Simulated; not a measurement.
# Gaps of 9 crystals with LDA and PBEsol: BP to H2CClF

How does the gap change from LDA to PBEsol when cell and mesh stay the same?

All values are computed with an electronic-structure code, plane-wave PAW, no spin–orbit coupling, on database cells that weren't relaxed; each row keeps one cell and one k-mesh, and the gap is read on that mesh.

| crystal | LDA (eV) | PBEsol (eV) | change (eV) | change (%) |
| --- | --- | --- | --- | --- |
| BP | 1.19 | 1.13 | -0.06 | -5 |
| RbScS2 | 1.55 | 1.64 | +0.09 | +6 |
| KCdCO3F | 2.98 | 3.11 | +0.13 | +4 |
| Li2S | 3.17 | 3.22 | +0.05 | +2 |
| LiH3C2O5 | 3.22 | 3.29 | +0.07 | +2 |
| ZrO2 | 3.28 | 3.32 | +0.04 | +1 |
| SnI2O6F2 | 3.46 | 3.52 | +0.06 | +2 |
| AlN | 4.24 | 4.13 | -0.11 | -3 |
| H2CClF | 5.77 | 5.92 | +0.15 | +3 |

PBEsol gives the larger gap in 7 of 9 crystals; the mean change over all rows is +0.05 eV. A line through the pairs is PBEsol gap = 1.02 × LDA gap − 0.02 eV (correlation 0.998), and the largest miss is 0.17 eV (AlN). Taking the mean change for every row misses by 0.06 eV on average, the line by 0.06 eV.

**Worked step.** For LiH3C2O5: 1.02 × 3.22 − 0.02 = 3.26 eV, against 3.29 eV computed.

Gaps on a mesh can miss the true edges, and none of these levels gives quasiparticle gaps. Spin–orbit coupling would narrow the gaps of the rows with heavy p elements (Sb, Te, I, Tl, Pb, Bi).

Wall times in the study that this comes from, which may hold more runs than are used here (SCF, bands and DOS, cutoff 420 eV), on shared hosts:

| level | formula | atoms | k-mesh | dense mesh | hardware | runs | wall time |
| --- | --- | --- | --- | --- | --- | --- | --- |
| PBEsol | various | 2 to 4 | 8×8×8 to 10×10×10 | 14×14×14 to 18×18×18 | 2 threads of Arm Neoverse V1 | 4 | 3.6 to 12 s each |
| LDA | various | 2 to 4 | 8×8×8 to 10×10×10 | 14×14×14 to 18×18×18 | 2 threads of Arm Neoverse V1 | 4 | 2.6 to 12 s each |
| LDA | RbScS2; KCdCO3F; LiH3C2O5 | 4 to 14 | 6×6×4 to 8×8×8 | 12×8×8 to 14×14×14 | 2 threads of Arm Neoverse V2 | 3 | 17 s to 2.4 min each |
| PBEsol | RbScS2; KCdCO3F; LiH3C2O5 | 4 to 14 | 6×6×4 to 8×8×8 | 12×8×8 to 14×14×14 | 2 threads of Arm Neoverse V2 | 3 | 17 s to 2.5 min each |
| PBEsol | SnI2O6F2 | 22 | 4×2×4 | 8×4×6 | 4 threads of Arm Neoverse V2 | 1 | 4.7 min |
| LDA | SnI2O6F2 | 22 | 4×2×4 | 8×4×6 | 4 threads of Arm Neoverse V2 | 1 | 4.6 min |
| PBEsol | H2CClF | 10 | 6×6×4 | 8×10×6 | 2 threads of Intel Xeon Platinum 8559C (Emerald Rapids) | 1 | 34 s |
| LDA | H2CClF | 10 | 6×6×4 | 8×10×6 | 2 threads of Intel Xeon Platinum 8559C (Emerald Rapids) | 1 | 33 s |
